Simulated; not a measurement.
Records of electronic-structure calculations.

```xyz
16
Lattice="-4.053 4.053 7.349 4.053 -4.053 7.349 4.053 4.053 -7.349" Properties=species:S:1:pos:R:3 pbc="T T T" subject="CsPb2Cl5 (I4/mcm): spin-orbit coupling beyond the local functionals" method="DFT, HSE06 with spin-orbit coupling, plane waves, PAW (and 1 further level or step)" program="unnamed code" settings_of_one_run="cutoff 420 eV, 2×2×2 k-mesh, default PAW, PAW set soft 2" cost="2 runs, 5.1 min in all on 1 × NVIDIA H100 80GB HBM3 (shared by 6 runs) with 3 threads of AMD EPYC 7R13 (Zen 3), shared host (the runs of this entry)" notes="The program’s warnings: device shed. The cell and positions come from the Crystallography Open Database and are kept as given unless a step says otherwise." hse06="4.79 eV" hse06_soc="4.09 eV"
Cs    0.000    0.000    3.675
Cs    0.000    0.000   11.024
Pb    1.365    2.688    0.000
Pb    5.419    1.365    0.000
Pb    2.688    1.365    7.349
Pb   -1.365    2.688    7.349
Cl    2.798    1.256    1.846
Cl    2.798   -1.256    9.195
Cl    1.256    2.798    9.195
Cl    1.256    5.309    1.846
Cl    2.798   -1.256    5.503
Cl    2.798    1.256   -1.846
Cl    1.256    5.309   -1.846
Cl    1.256    2.798    5.503
Cl    0.000    0.000    0.000
Cl    0.000    0.000    7.349
```

[Paths, hosts, dates, memory and timing lines, banners, echoed tables and standing remarks are left out of the program output.]

[Logs are printed without paths, hosts, clocks, repeated set-up lines and the standing remarks that a program may print on its own settings, such as how far it seeks lower states.]

[Runs of the session that timed out or met a known fault of the program may be left out.]

[Cells called generated may have been cut or substituted from an entry of the Crystallography Open Database or the Materials Project.]

[Hosts, paths, dates, database ids (printed as entryN), source tags and the programs' standing remarks are cut or masked in the printed files.]
